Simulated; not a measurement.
# HfS3 (layers cut from the bulk crystal): band gap by G0W0 on HSE06, part 2 of 2

Aim: the quasiparticle gap of HfS3 (layers cut from the bulk crystal), starting from HSE06.

HSE06, then G0W0 on it, plane waves, PAW. Known limits of the many-body steps: finite bands, screening cutoff and k mesh; no spin-orbit coupling in G0W0; screening cutoff under 40 eV.

So far. Step 2 (HSE06 levels on the mesh and at listed points): Over mesh and listed points the gap is 1.850 eV, from k = (0.200, 0.000, 0.000) to k = Γ. The least direct gap found is 1.967 eV, at k = (0.050, 0.000, 0.000). On the 2×4×1 mesh alone the same run gives 1.987 eV, so that mesh misses an edge of HSE06: 1.987 − 1.850 = +0.137 eV. The program's warnings for this run: xc potential rough in thin density.

In doubt: masses and optical values from hybrid runs of this build are listed as unsure (step 3), which bears on the screening that GW takes from such a start.

## Step 3: The quasiparticle correction

G0W0 replaces the xc potential by a self-energy built once from the orbitals of the start. Levels are corrected in the window of bands that the input names, at points of the mesh.

This step: G0W0 on HSE06, plane waves, PAW; PAW set soft_1.

input.yaml

```yaml
crystal:
  lattice:
    - [4.9917651798, 0.0, 0.0]
    - [0.0, 3.5386691292, 0.0]
    - [0.0, 0.0, 34.8]
  atoms:
    - { symbol: S, position: [0.4648247669, 0.75, 0.4163416915] }
    - { symbol: S, position: [0.8839803999, 0.75, 0.4163493427] }
    - { symbol: Hf, position: [0.6743789987, 0.25, 0.4605706274] }
    - { symbol: S, position: [0.1743810998, 0.25, 0.4861492344] }
    - { symbol: S, position: [0.6743778502, 0.75, 0.5138507656] }
    - { symbol: Hf, position: [0.1743799513, 0.75, 0.5394293726] }
    - { symbol: S, position: [0.9647785501, 0.25, 0.5836506573] }
    - { symbol: S, position: [0.3839341831, 0.25, 0.5836583085] }
  periodic: [true, true, false]
kpoints:
  mp_grid: { grid: [4, 4, 1] }
hamiltonian:
  xc: hse06
  pseudopotentials: { kind: paw, paw: { folder: soft_1 } }
scf:
  occupations: { method: fixed }
gw:
  n_empty_bands: 195
  ecut_chi: 27.0
  qp_bands: [v2, c2]
  qp_kpoints: band_edges
  screening: { model: contour_deformation }
```

Started as:

```sh
$ dft run input.yaml --threads 4 --pin off --max-ram 17510MiB --backend cpu --events-out ev --progress --plain --runs-dir out
```

Numbers of over 12 decimals in the logs are rounded to 6 here.

Log:

```text
[...]
Crystal: 8 atoms, lattice volume = 614.714 Å³
Basis set: ecut = 420 eV, 12035 PW (Γ)
Bands: 53, of which v1, the nominal top of the filled ones, is band 44 counted from 1 (43 counted from 0)
Symmetry: 4 space group operations
[...]
k-points: 9 of 16
[...]
SCF iter   8: F=-36866.053864 eV  HF=-36866.053889 eV  |F-HF|=2.48e-5  |Δ(HF+E_count)|=   5.22e-5  Δρ=5.52e-5  dr2=2.95e-5  ethr=2.13e-7  ⟨swp⟩=3.1  Hψ=1278  notcnv=0
SCF 1 stopped early in 8 iterations: F = -36866.053864 eV  dr2 = 2.95e-5
[...]
Frozen-core exchange: fock
SCF iter   1: F=—  HF=-36870.466758 eV  |F-HF|=—  |Δ(HF+E_count)|=         —  Δρ=3.07e-3  dr2=8.20e-2  ethr=3.35e-7  ⟨swp⟩=13.2  Hψ=3230  notcnv=0
[...]
SCF iter   7: F=-36870.391823 eV  HF=-36870.391824 eV  |F-HF|=7.01e-7  |Δ(HF+E_count)|=   2.57e-5  Δρ=1.71e-5  dr2=2.93e-6  ethr=5.49e-8  ⟨swp⟩=3.2  Hψ=1296  notcnv=0
SCF 2 stopped early in 7 iterations: F = -36870.391823 eV  dr2 = 2.93e-6
[...]
hybrid outer 1: dexx = +3.780e-2 eV, tail = 1.95e-3 eV
[...]
Frozen-core exchange: fock
SCF iter   1: F=—  HF=-36870.391274 eV  |F-HF|=—  |Δ(HF+E_count)|=         —  Δρ=3.72e-5  dr2=1.25e-5  ethr=1.11e-5  ⟨swp⟩=2.3  Hψ=1058  notcnv=0
[...]
SCF iter   4: F=-36870.391279 eV  HF=-36870.391279 eV  |F-HF|=4.50e-8  |Δ(HF+E_count)|=   7.46e-8  Δρ=1.55e-6  dr2=2.16e-8  ethr=4.04e-10  ⟨swp⟩=3.3  Hψ=1249  notcnv=0
SCF 3 converged in 4 iterations: F = -36870.391279 eV  dr2 = 2.16e-8
[...]
the search or the solves at the SCF's close seem to have found levels that the self-consistency loop had missed (the run counts 1). By its estimate they hold under 1e-12 electrons; where the run keeps them, the occupations were computed again with them
NSCF: frozen V_eff on 9 k-points
Exchange-term sweep: 0 of 9 (spin, k) points
Exchange-term sweep: 1 of 9 (spin, k) points, by pair densities for want of memory
Exchange-term sweep: 2 of 9 (spin, k) points, by pair densities for want of memory
Exchange-term sweep: 3 of 9 (spin, k) points, by pair densities for want of memory
Exchange-term sweep: 4 of 9 (spin, k) points, by pair densities for want of memory
Exchange-term sweep: 5 of 9 (spin, k) points, by pair densities for want of memory
Exchange-term sweep: 6 of 9 (spin, k) points, by pair densities for want of memory
Exchange-term sweep: 7 of 9 (spin, k) points, by pair densities for want of memory
Exchange-term sweep: 8 of 9 (spin, k) points, by pair densities for want of memory
Exchange-term sweep: 9 of 9 (spin, k) points, by pair densities for want of memory
G₀W₀ screening: q 1/9
[... further progress lines ...]
[...]
Free energy (F): -36870.391279 eV
Frozen-core exchange: fock
[...]
Internal energy: -36870.391279 eV  (E = F + TS)
E sigma→0 (E₀):  -36870.391279 eV
Fermi energy:    -6.480315 eV
[...]
--- Band table (eV; the first three rows and the last of 9) ---
  k-point 0: bands = [... 40 lower, -6.9218, -6.7973, -6.5799, -6.5660, -4.6050, -3.7147, -1.6309, -1.4054]
  k-point 1: bands = [... 40 lower, -7.8223, -7.5929, -7.3415, -7.2184, -2.8623, -2.4151, -1.4968, -1.3337]
  k-point 2: bands = [... 40 lower, -8.6199, -8.6199, -7.4611, -7.4611, -1.7555, -1.7555, -0.9730, -0.9730]
  k-point 8: bands = [... 40 lower, -8.3561, -8.3561, -7.7619, -7.7619, -3.9977, -3.9977, -1.8470, -1.8470]
  the weakly bound empty levels are not read free of the cell's end (exact_exchange)
  guard bands above this table: 5 of the run's 53 bands. The solve was not asked for them (output.publish_guard_bands: true or output.eigenvalues: true publishes all)
--- G₀W₀: contour deformation, 6 samples at zero and on the imaginary axis and 1 off it, 16 q-points, 195 empty bands' worth ---
  eigenvalues of the whole cell's RPA ε∞ on this k-mesh (on a slab, of 1 + 4πα/V) = 1.1978, 2.5606, 2.5774; static W/v taken at q = 0 is 0.562032
  bands read: the sum over 239 bands ends inside a degenerate multiplet in 4 slots, whose members it reads at an even weight; the widest, k=2: bands 239 to 240 (counted from 1) at 1/2 each
  gw.qp_kpoints: band_edges: 3 of 9 stored k-points solved, in 1 pass; an edge of the gap read off the rows below is read off those points alone
    valence top: of the k-points left out ik 4 came nearest to being solved in a further pass, in band 44 (counted from 1, as in the quasiparticle table): it holds the edge there only if its correction is more favourable than any solved in that band by at least 0.668 eV; those differ by 0.088 eV
    conduction bottom: of the k-points left out ik 7 came nearest to being solved in a further pass, in band 45 (counted from 1, as in the quasiparticle table): it holds the edge there only if its correction is more favourable than any solved in that band by at least 0.500 eV; those differ by 0.168 eV
    ik  band        ε_KS         Σx   Σc(E_QP)       V_xc       Z   E_QP_lin       E_QP  E_QP is
     0    43     -6.5799   -18.6525     2.1248   -16.8607  0.8045    -6.2482    -6.2469  root
     0    44     -6.5660   -18.9815     2.3546   -16.9881  0.8046    -6.2063    -6.2047  root
     0    45     -4.6050    -9.0843    -3.3267   -13.3328  0.8142    -3.6712    -3.6833  root
     0    46     -3.7147    -9.6274    -3.5695   -14.1661  0.8072    -2.7298    -2.7455  root
     3    43     -6.8287   -18.6336     2.1978   -16.6922  0.7989    -6.5731    -6.5722  root
     3    44     -6.4803   -18.8433     2.2306   -16.9338  0.8032    -6.1605    -6.1593  root
     3    45     -4.2467    -9.3563    -3.4074   -13.7138  0.8114    -3.2829    -3.2967  root
     3    46     -3.6944    -9.7650    -3.5438   -14.2870  0.8069    -2.7005    -2.7162  root
     6    43     -6.7568   -18.6945     2.2631   -16.7044  0.8000    -6.4848    -6.4839  root
     6    44     -6.7566   -18.6945     2.2630   -16.7044  0.8000    -6.4847    -6.4837  root
     6    45     -4.2432   -10.0403    -2.9188   -14.0493  0.8055    -3.1343    -3.1530  root
     6    46     -4.2429   -10.0405    -2.9187   -14.0495  0.8055    -3.1339    -3.1527  root
```

Run time: 9.9 min. Hardware: 4 threads of Intel Xeon 6975P-C (Granite Rapids), shared host; peak memory 13 GiB.

This step gave:

| Property | Result |
| --- | --- |
| bands summed | 239 |
| plane waves in the screening matrix | 207 |
| q-points in the mesh | 16 |
| G0W0 gap over the corrected points | 2.476 eV |
| k of the valence top | 0.25, 0, 0 |
| k of the conduction bottom | 0, 0, 0 |
| starting gap on the mesh | 1.875 eV |
| Z at the valence top | 0.8032 |
| Z at the conduction bottom | 0.8142 |
| least direct G0W0 gap over the corrected points | 2.521 eV |

Over 3 of 9 irreducible mesh points the G0W0 gap is 2.476 eV, from k = (0.250, 0.000, 0.000) to k = Γ. The HSE06 gap of this run on the mesh is 1.875 eV. The two states that bound the G0W0 gap lie that far apart at the start, so the correction of the gap is 2.476 − 1.875 = +0.601 eV. The start of this run differs from the step before in mesh (2×4×1 and 4×4×1).

Labels follow the order of the start: v1 is the top filled band, c1 the lowest empty one; levels that stay degenerate share a row, the window can cut a multiplet, doubted levels are not marked in this list, bands outside the window were not corrected, and the list may be a part of the corrected levels. Levels before and after the correction, in eV, zero at the valence-band top of each column:

```
       conduction bottom  valence top
HSE06               1.88         0.00
 G0W0               2.48         0.00
```

```
               level  occupation  energy (eV)
HSE06           Γ v2           2       -0.100
HSE06           Γ v1           2       -0.086
HSE06           Γ c1           0        1.875
HSE06           Γ c2           0        2.766
HSE06  (0.25 0 0) v2           2       -0.348
HSE06  (0.25 0 0) v1           2        0.000
HSE06  (0.25 0 0) c1           0        2.234
HSE06  (0.25 0 0) c2           0        2.786
 G0W0           Γ v2           2       -0.088
 G0W0           Γ v1           2       -0.045
 G0W0           Γ c1           0        2.476
 G0W0           Γ c2           0        3.414
 G0W0  (0.25 0 0) v2           2       -0.413
 G0W0  (0.25 0 0) v1           2        0.000
 G0W0  (0.25 0 0) c1           0        2.863
 G0W0  (0.25 0 0) c2           0        3.443
```

The parts of the quasiparticle energy for the two states that bound the G0W0 gap, in eV on the run's own scale (QP = start + Σx + Σc − Vxc, with Σc at the quasiparticle energy):

```
             edge                      k  band   start       Σx      Σc      Vxc      Z      QP
      valence top  (0.250, 0.000, 0.000)    44  −6.480  −18.843   2.231  −16.934  0.803  −6.159
conduction bottom                      Γ    45  −4.605   −9.084  −3.327  −13.333  0.814  −3.683
```

For a hybrid start, Vxc holds its share of exact exchange.

## Step 4: The runs together

Each gap is the least one over the points named; times are wall times on shared hosts, not benchmarks. A G0W0 time includes the run's own self-consistent start. Runs with listed points see these and the mesh alone, so an edge that moves elsewhere is missed.

```
     level   mesh       files, cutoff  bands summed, screening                          points  gap (eV)            valence top  conduction bottom  least direct gap (eV)     time
     HSE06  2×4×1  soft_1 PAW, 420 eV                        -          mesh and listed points     1.850  (0.200, 0.000, 0.000)                  Γ                  1.967  2.8 min
G0W0@HSE06  4×4×1  soft_1 PAW, 420 eV               239, 27 eV  3 of 9 irreducible mesh points     2.476  (0.250, 0.000, 0.000)                  Γ                  2.521  9.9 min
```

## Step 5: Summary of results

```json
{
  "HSE06 gap over mesh and listed points": "1.850 eV, from k = (0.200, 0.000, 0.000) to k = Γ",
  "G0W0@HSE06 gap over 3 of 9 irreducible mesh points": "2.476 eV, from k = (0.250, 0.000, 0.000) to k = Γ",
  "GW settings": "4×4×1 mesh, 195 empty bands, screening to 27 eV, PAW set soft_1 files",
  "known limits": "finite bands, screening cutoff and k mesh; no spin-orbit coupling in G0W0; screening cutoff under 40 eV"
}
```

What this shows: Over 3 of 9 irreducible mesh points the G0W0 gap is 2.476 eV, from k = (0.250, 0.000, 0.000) to k = Γ. The HSE06 gap of this run on the mesh is 1.875 eV. The two states that bound the G0W0 gap lie that far apart at the start, so the correction of the gap is 2.476 − 1.875 = +0.601 eV. The valence state moves by −6.159 − (−6.480) = +0.321 eV and the conduction state by −3.683 − (−4.605) = +0.922 eV, on the run's own scale; how far single levels stand from their limit in bands is not shown. Over mesh and listed points, HSE06 puts the valence top at k = (0.200, 0.000, 0.000), where no G0W0 correction was computed. The G0W0 gap over the whole zone is therefore not known from this run; at its settings it can only be equal to or under the 2.476 eV found, and no correction is carried over from another point. For the start itself the gap is 1.850 eV over mesh and listed points and 1.875 eV on the mesh of the G0W0 run, in runs that differ in mesh (2×4×1 and 4×4×1). No second run with other bands and screening cutoff is shown, so the distance to the basis limit is not known. On another start, G0W0@PBEsol runs of this series (4×4×1 mesh, soft_1 PAW; not shown as steps) give 2.123 eV with 113 bands and 13.5 eV, 1.953 eV with 239 bands and 27 eV, 1.949 eV with 465 bands and 45 eV and 2.012 eV with 818 bands and 67.5 eV. The program doubts an edge level of G0W0@PBEsol with 465 bands (4×4×1, soft_1 PAW). G0W0 on other starts in this series, not shown as steps and not all at these settings: 1.953 eV on PBEsol (4×4×1, soft_1 PAW, 239 bands, 27 eV). Two runs of this series at another level, not shown as steps, test spin-orbit coupling. PBEsol+SOC against PBEsol: 0.857 − 0.855 = +0.002 eV. The runs also differ in mesh (4×6×1 and 6×8×1), and the valence top lies at another k point, so how much of this comes from spin-orbit coupling alone is not known. What spin-orbit coupling does to the G0W0 levels was not computed, so no sum with the G0W0 gap is formed. The G0W0 runs are scalar-relativistic. No pair of G0W0 runs that differ in the mesh alone is shown (4×4×1 is a supercell whose nearest images lie 14 Å apart), so the error from the mesh is not known here. G0W0 is shown with one set of atomic data (soft_1 PAW), so the error from the files is not known here. A screening cutoff under 40 eV is crude: G0W0@HSE06 with 239 bands at 27 eV.

[Paths, hosts, dates, memory and timing lines, banners, echoed tables and standing remarks are left out of the program output.]

[Logs are printed without paths, hosts, clocks, repeated set-up lines and the standing remarks that a program may print on its own settings, such as how far it seeks lower states.]

[Runs of the session that timed out or met a known fault of the program may be left out.]

[Cells called generated may have been cut or substituted from an entry of the Crystallography Open Database or the Materials Project.]

[Hosts, paths, dates, database ids (printed as entryN), source tags and the programs' standing remarks are cut or masked in the printed files.]
